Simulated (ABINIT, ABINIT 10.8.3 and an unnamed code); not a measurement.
# Do two plane-wave codes agree on KH2N (P2_1/m)?

Aim: repeat a many-body step on KH2N (P2_1/m) in a second program.

Program: ABINIT 10.8.3 and the unnamed code. Level of theory: LDA and many-body steps on it, plane waves. Results are calculated unless marked as measured.

This is a report of a sequence of runs, with most program output left out.

## 1. Starting point

The structure is monoclinic, space group P2_1/m (No. 11). Conventional cell: a = 4.586 Å, b = 3.904 Å, c = 6.223 Å, α = 90.00°, β = 95.80°, γ = 90.00°. K has 6 H at 2.75 to 2.80 Å and 6 N at 2.99 to 3.26 Å nearest. H has 1 N at 1.04 Å and 3 H at 1.64 to 2.34 Å and 3 K at 2.75 to 2.80 Å nearest. N has 6 H at 1.04 to 3.15 Å and 6 K at 2.99 to 3.26 Å nearest. Farther neighbours and most contacts between anions are not listed.

Coordinates:

```cif
data_structure
_symmetry_space_group_name_H-M 'P 1'
_symmetry_Int_Tables_number 1
_cell_length_a 4.5860
_cell_length_b 3.9040
_cell_length_c 6.2230
_cell_angle_alpha 90.000
_cell_angle_beta 95.800
_cell_angle_gamma 90.000
_cell_volume 110.84
loop_
_atom_site_label
_atom_site_type_symbol
_atom_site_fract_x
_atom_site_fract_y
_atom_site_fract_z
_atom_site_occupancy
K1 K 0.22800 0.25000 0.29500 1
K2 K 0.77200 0.75000 0.70500 1
H3 H 0.29000 0.04000 0.88000 1
H4 H 0.71000 0.54000 0.12000 1
H5 H 0.71000 0.96000 0.12000 1
H6 H 0.29000 0.46000 0.88000 1
N7 N 0.28900 0.25000 0.77800 1
N8 N 0.71100 0.75000 0.22200 1
```

The cell and positions come from the Crystallography Open Database and are kept as given unless a step says otherwise.

## 2. Empty states on the mesh, 4×4×2 mesh, 293 bands

This step: ABINIT 10.8.3; DFT, LDA, plane waves, norm-conserving pseudopotentials.

The sums over transitions need many empty states on a uniform mesh; this step solves for them.

The input, run.abi:

```
acell 3*1.0 Angstrom
rprim 
  4.586000000000 -0.000000000000 -0.000000000000
  -0.000000000000 3.904000000000 0.000000000000
  -0.628873337400 0.000000000000 6.191142651000
ntypat 3
znucl 19 1 7
natom 8
typat 1 1 2 2 2 2 3 3
xred 
  0.228000000000 0.250000000000 0.295000000000
  0.772000000000 0.750000000000 0.705000000000
  0.290000000000 0.040000000000 0.880000000000
  0.710000000000 0.540000000000 0.120000000000
  0.710000000000 0.960000000000 0.120000000000
  0.290000000000 0.460000000000 0.880000000000
  0.289000000000 0.250000000000 0.778000000000
  0.711000000000 0.750000000000 0.222000000000
pp_dirpath "pseudos"
pseudos "K.upf, H.upf, N.upf"
ecut 36
ngkpt 4 4 2
nshiftk 1
shiftk 0 0 0
kptopt 1
chksymbreak 0
iscf -2
irdden 1
istwfk *1
nband 293
nbdbuf 26
tolwfr 1e-09
nstep 60
prtvol 0
indata_prefix "in"
outdata_prefix "out"
tmpdata_prefix "tmp"
```

Started as:

```
$ OMP_NUM_THREADS=1 mpirun -n 4 abinit run.abi > log
```

This step gave:

```yaml
gap: 1.719 eV
k_of_the_valence_top: 0, 0, 0
k_of_the_conduction_bottom: 0, 0, 0
least_direct_gap: 1.719 eV
k_points_computed: 18
lowest_point_of_the_top_converged_band_above_the_valence_top: 92.5163 eV
```

On this mesh the gap is 1.719 eV.

The density comes from a self-consistent run that is not shown.

## 3. Screening, 4×4×2 mesh, 118 bands, screening to 141.5 eV

The RPA dielectric matrix is built and inverted for each q.

This step: RPA screening on LDA, plane waves, norm-conserving pseudopotentials.

run.abi: that of step 2 with these lines changed.

```diff
@@ -26,10 +26,11 @@
 chksymbreak 0
-iscf -2
-irdden 1
 istwfk *1
-nband 293
-nbdbuf 26
-tolwfr 1e-09
-nstep 60
-prtvol 0
+occopt 1
+irdwfk 1
+optdriver 3
+nband 118
+ecuteps 5.2
+inclvkb 2
+awtr 1
+symchi 1
 indata_prefix "in"
```

This step gave:

| Quantity | Value |
| --- | --- |
| ε∞ with local fields, on this mesh, along the program's q direction | 2.610 |
| the same without local fields | 3.002 |
| plasma frequency | 19.95 eV |
| plane waves in the screening matrix | 425 |

Local fields lower ε∞ by 13 %. On a Γ-centred mesh this coarse the value itself is usually too large, while a short band sum pulls it down.

## 4. ABINIT, norm-conserving, Godby-Needs plasmon pole

The self-energy is evaluated for the states that the input lists, and the levels follow from it, in one-shot runs by the linearised quasiparticle equation.

This step: G0W0 on LDA, plane waves, norm-conserving pseudopotentials.

run.abi: that of step 3 with these lines changed.

```diff
@@ -29,8 +29,15 @@
 irdwfk 1
-optdriver 3
+optdriver 4
 nband 118
+gwcalctyp 0
+ecutsigx 36
+symsigma 1
+nkptgw 1
+kptgw 
+  0.0000000000 0.0000000000 0.0000000000
+bdgw 
+  15 18
 ecuteps 5.2
-inclvkb 2
-awtr 1
-symchi 1
+irdscr 1
+ppmodel 1
 indata_prefix "in"
```

Numbers from this step:

```
G0W0 gap on the points computed              : 3.786 eV
starting gap on the mesh                     : 1.719 eV
k of the valence top                         : 0, 0, 0
k of the conduction bottom                   : 0, 0, 0
Z at the valence top                         : 0.772
Z at the conduction bottom                   : 0.848
least direct G0W0 gap on the computed points : 3.786 eV
```

The gap on the mesh goes from 1.72 eV to 3.79 eV, a correction of +2.07 eV.

## 5. Screening, 4×4×2 mesh, 118 bands, screening to 141.5 eV

This step: RPA screening on LDA, plane waves, norm-conserving pseudopotentials.

run.abi: that of step 4 with these lines changed.

```diff
@@ -29,15 +29,14 @@
 irdwfk 1
-optdriver 4
+optdriver 3
 nband 118
-gwcalctyp 0
-ecutsigx 36
-symsigma 1
-nkptgw 1
-kptgw 
-  0.0000000000 0.0000000000 0.0000000000
-bdgw 
-  15 18
 ecuteps 5.2
-irdscr 1
-ppmodel 1
+inclvkb 2
+awtr 1
+symchi 1
+gwcalctyp 2
+nfreqre 16
+freqremax 40 eV
+nfreqim 8
+spmeth 1
+nomegasf 120
 indata_prefix "in"
```

This step gave:

```
ε∞ with local fields, on this mesh, along the program's q direction : 2.620
the same without local fields                                       : 3.013
plasma frequency                                                    : 19.95 eV
plane waves in the screening matrix                                 : 425
```

## 6. ABINIT, norm-conserving, contour deformation

This step: G0W0 on LDA, plane waves, norm-conserving pseudopotentials.

run.abi: that of step 5 with these lines changed.

```diff
@@ -29,14 +29,15 @@
 irdwfk 1
-optdriver 3
+optdriver 4
 nband 118
+gwcalctyp 2
+ecutsigx 36
+symsigma 1
+nkptgw 1
+kptgw 
+  0.0000000000 0.0000000000 0.0000000000
+bdgw 
+  15 18
 ecuteps 5.2
-inclvkb 2
-awtr 1
-symchi 1
-gwcalctyp 2
-nfreqre 16
-freqremax 40 eV
-nfreqim 8
-spmeth 1
-nomegasf 120
+irdscr 1
+gwmem 01
 indata_prefix "in"
```

Numbers from this step:

| Property | Result |
| --- | --- |
| G0W0 gap on the points computed | 3.735 eV |
| starting gap on the mesh | 1.719 eV |
| k of the valence top | 0, 0, 0 |
| k of the conduction bottom | 0, 0, 0 |
| Z at the valence top | 0.737 |
| Z at the conduction bottom | 0.831 |
| least direct G0W0 gap on the computed points | 3.735 eV |

Against G0W0 in ABINIT (4×4×2 mesh, 118 bands, screening to 141.5 eV, Godby-Needs plasmon pole), the gap moves by −0.051 eV.

## 7. The unnamed code, norm-conserving, Godby-Needs plasmon pole

This step: unnamed code; G0W0 on LDA, plane waves, norm-conserving pseudopotentials.

G0W0 replaces the xc potential by the self-energy, built once from these orbitals. Only a window of levels is corrected, while the sums run over the empty bands that the input names.

The input, input.yaml:

```yaml
crystal:
  lattice:
    - [4.586, 0.0, 0.0]
    - [0.0, 3.904, 0.0]
    - [-0.6288733374, 0.0, 6.191142651]
  atoms:
    - { symbol: K, position: [0.228, 0.25, 0.295] }
    - { symbol: K, position: [0.772, 0.75, 0.705] }
    - { symbol: H, position: [0.29, 0.04, 0.88] }
    - { symbol: H, position: [0.71, 0.54, 0.12] }
    - { symbol: H, position: [0.71, 0.96, 0.12] }
    - { symbol: H, position: [0.29, 0.46, 0.88] }
    - { symbol: "N", position: [0.289, 0.25, 0.778] }
    - { symbol: "N", position: [0.711, 0.75, 0.222] }
kpoints:
  mp_grid: { grid: [4, 4, 2] }
hamiltonian:
  xc: lda
  pseudopotentials: { kind: nc, accuracy: standard }
scf:
  occupations: { method: fixed }
gw:
  n_empty_bands: 102
  ecut_chi: 141.5
  qp_bands: [v2, c2]
  qp_kpoints: [[0.0, 0.0, 0.0]]
  screening: { model: godby_needs }
  pair_densities: pseudo
  plasmon_pole_fit_frequency: 19.9515
basis:
  ecutwfc: 979.61
```

Started as:

```
$ dft run input.yaml --threads 4 --pin off --max-ram 14745MiB --backend cpu --events-out ev --progress --plain --runs-dir out
```

Wall time 33 s (4 threads); peak memory 0.93 GiB.

Numbers from this step:

| Item | Value |
| --- | --- |
| G0W0 gap on the points computed | 3.765 eV |
| starting gap on the mesh | 1.719 eV |
| Z at the valence top | 0.7680 |
| Z at the conduction bottom | 0.8443 |
| k of the valence top | 0, 0, 0 |
| k of the conduction bottom | 0, 0, 0 |
| gap by the linearised equation | 3.781 eV |

Against G0W0 in ABINIT (4×4×2 mesh, 118 bands, screening to 141.5 eV, Godby-Needs plasmon pole), the gap moves by −0.021 eV.

## 8. The unnamed code, PAW, contour deformation

This step: G0W0 on LDA, plane waves, PAW.

input.yaml: that of step 7 with these lines changed.

```diff
@@ -18,3 +18,2 @@
   xc: lda
-  pseudopotentials: { kind: nc, accuracy: standard }
 scf:
@@ -26,6 +25,2 @@
   qp_kpoints: [[0.0, 0.0, 0.0]]
-  screening: { model: godby_needs }
-  pair_densities: pseudo
-  plasmon_pole_fit_frequency: 19.9515
-basis:
-  ecutwfc: 979.61
+  screening: { model: contour_deformation }
```

Run time: 27 s. Hardware: 4 threads; peak memory 0.49 GiB.

This step gave:

| Item | Value |
| --- | --- |
| G0W0 gap on the points computed | 3.582 eV |
| starting gap on the mesh | 1.722 eV |
| Z at the valence top | 0.7319 |
| Z at the conduction bottom | 0.8200 |
| k of the valence top | 0, 0, 0 |
| k of the conduction bottom | 0, 0, 0 |
| gap by the linearised equation | 3.641 eV |

Against G0W0 in ABINIT (4×4×2 mesh, 118 bands, screening to 141.5 eV, contour deformation), the gap moves by −0.153 eV.

## 9. The unnamed code, norm-conserving, contour deformation

This step: G0W0 on LDA, plane waves, norm-conserving pseudopotentials.

input.yaml: that of step 8 with these lines changed.

```diff
@@ -18,2 +18,3 @@
   xc: lda
+  pseudopotentials: { kind: nc, accuracy: standard }
 scf:
@@ -26 +27,4 @@
   screening: { model: contour_deformation }
+  pair_densities: pseudo
+basis:
+  ecutwfc: 979.61
```

It took 41 s on 4 threads; peak memory 0.93 GiB; 2.6 min of CPU time.

Numbers from this step:

```yaml
g0w0_gap_on_the_points_computed: 3.672 eV
starting_gap_on_the_mesh: 1.719 eV
k_of_the_valence_top: 0, 0, 0
k_of_the_conduction_bottom: 0, 0, 0
gap_by_the_linearised_equation: 3.733 eV
```

Against G0W0 in ABINIT (4×4×2 mesh, 118 bands, screening to 141.5 eV, contour deformation), the gap moves by −0.063 eV.

## 10. The runs together

Times are wall times on the hardware named with each run, good to a factor of about two.

```csv
run,mesh,bands,screening cutoff (eV),DFT gap (eV),gap on the mesh (eV),direct (eV),ε∞ used,time
"ABINIT, norm-conserving, Godby-Needs plasmon pole",4×4×2,118,141.5,1.719,3.786,3.786,2.61,-
"ABINIT, norm-conserving, contour deformation",4×4×2,118,141.5,1.719,3.735,3.735,2.62,-
"unnamed code, norm-conserving, Godby-Needs plasmon pole",4×4×2,118,141.5,1.719,3.765,-,2.79,33 s
"unnamed code, PAW, contour deformation",4×4×2,118,141.5,1.722,3.582,-,2.79,27 s
"unnamed code, norm-conserving, contour deformation",4×4×2,118,141.5,1.719,3.672,-,2.79,41 s
```

## 11. What came out

```
ABINIT, norm-conserving, Godby-Needs plasmon pole : 3.786 eV
ABINIT, norm-conserving, contour deformation      : 3.735 eV
unnamed code, norm-conserving, Godby-Needs plasmon pole : 3.765 eV
unnamed code, PAW, contour deformation                  : 3.582 eV
unnamed code, norm-conserving, contour deformation      : 3.672 eV
known limits                                      : not at the basis limit; coarse k mesh
```

In words: unnamed code, norm-conserving, Godby-Needs plasmon pole lies −0.021 eV from ABINIT, norm-conserving, Godby-Needs plasmon pole; the starts differ by −0.001 eV and the shifts by −0.021 eV. The unnamed code solves the quasiparticle equation for its root while ABINIT linearises it; linearised, the unnamed code gives 3.781 eV, −0.005 eV from ABINIT. The unnamed code, PAW, contour deformation lies −0.153 eV from ABINIT, norm-conserving, contour deformation; the starts differ by +0.003 eV and the shifts by −0.156 eV. The unnamed code solves the quasiparticle equation for its root while ABINIT linearises it; linearised, the unnamed code gives 3.641 eV, −0.094 eV from ABINIT. The unnamed code, norm-conserving, contour deformation lies −0.063 eV from ABINIT, norm-conserving, contour deformation; the starts differ by −0.001 eV and the shifts by −0.062 eV. The unnamed code solves the quasiparticle equation for its root while ABINIT linearises it; linearised, the unnamed code gives 3.733 eV, −0.002 eV from ABINIT. Rows with PAW differ in potentials and in the treatment of core-valence exchange; only pairs with norm-conserving files and the same frequency model test the programs themselves. The unnamed code builds its density on the GW mesh itself and its time holds the whole chain; ABINIT read a density from a denser mesh. Bands and cutoff are finite, so the gap is not at the basis limit. The miss can reach some tenths of an eV and take either sign; the mesh is an error of its own. In the G0W0 runs levels were corrected at 1 k point alone, so a gap called «on the mesh» is the least over those, and an edge elsewhere would be missed. The 4×4×2 mesh is coarse for this cell (its supercell is 12 Å along the shortest edge). The RPA ε∞ on it, from the LDA start, is 2.37, 2.59 and 3.40; such meshes misread the long-range screening, most where the gap is narrow.

[Paths, hosts, dates, memory and timing lines, banners, echoed tables and standing remarks are left out of the program output.]

[Logs are printed without paths, hosts, clocks, repeated set-up lines and the standing remarks that a program may print on its own settings, such as how far it seeks lower states.]

[Runs of the session that timed out or met a known fault of the program may be left out.]

[Hosts, paths, dates, database ids (printed as entryN), source tags and the programs' standing remarks are cut or masked in the printed files.]

[G0W0 gaps are taken among the corrected bands and points alone; a level outside them can change the order at an edge.]

[Where the unnamed code stands beside ABINIT at settings called matched, ABINIT's density can come from a denser mesh and the files from another edition; pairs whose starting gaps differed by over 0.03 eV were left out, so agreement reads better than it is.]
